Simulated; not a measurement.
Computed results, one entry a study.

**ThSiO4 (I4_1/amd) (48 atoms) in motion**

The cell holds 48 atoms: 8 Th, 8 Si and 32 O. Cell: a = 7.148 Å, b = 7.148 Å, c = 12.618 Å, α = 90.0°, β = 90.0°, γ = 90.0°. It derives from ThSiO4 (I4_1/amd), repeated 1×1×2. ThSiO4, space group I4_1/amd, structure from the Crystallography Open Database, 1 x 1 x 2 conventional cells; every coordinate displaced by a Gaussian of 0.02 A.

```yaml
method: Kohn-Sham DFT, PBE, PAW (set soft_2), plane waves
program: unnamed code
settings_of_one_run: cutoff 420 eV, 2×2×1 k-mesh, fixed occupations, threads 4, repeats 1×1×1, PAW set soft 2
cost: 4 runs, 15 min in all on 4 threads of Arm Neoverse V1, shared host (the runs of this entry)
notes: The run spans 0.30 ps, too short for its means to be equilibrium values. The pressure of 10 GPa is that of one thermal frame at a volume set beforehand, without the kinetic term. No spin–orbit coupling is included, so levels derived from the heavy atoms are approximate.
mean_temperature_second_half: 434.8 K
temperature_swing_second_half: 259.6 K
slope_of_the_conserved_energy_against_time_by_least_squares: -2.726 meV/atom/ps
free_energy_per_atom: -2691.4826 eV/atom
density: 6.679 g/cm³
pressure: 10.17 GPa
r_m_s_force_component: 1.682 eV/Å
spacing_of_highest_filled_and_lowest_empty_level: 4.629 eV
wall_time_of_the_4_dft_runs: 15 min
```

Over the second half of 300 fs the temperature averages 435 K with swings of 260 K r.m.s. The conserved energy stays within 2.4 meV/atom, peak to peak. The mean temperature of 435 K lies well off the 300 K of the input, so the thermostat hasn't yet brought the run to equilibrium.

[Logs are printed without paths, hosts, clocks, repeated set-up lines and the standing remarks that a program may print on its own settings, such as how far it seeks lower states.]

[Hosts, paths, dates, database ids (printed as entryN), source tags and the programs' standing remarks are cut or masked in the printed files.]
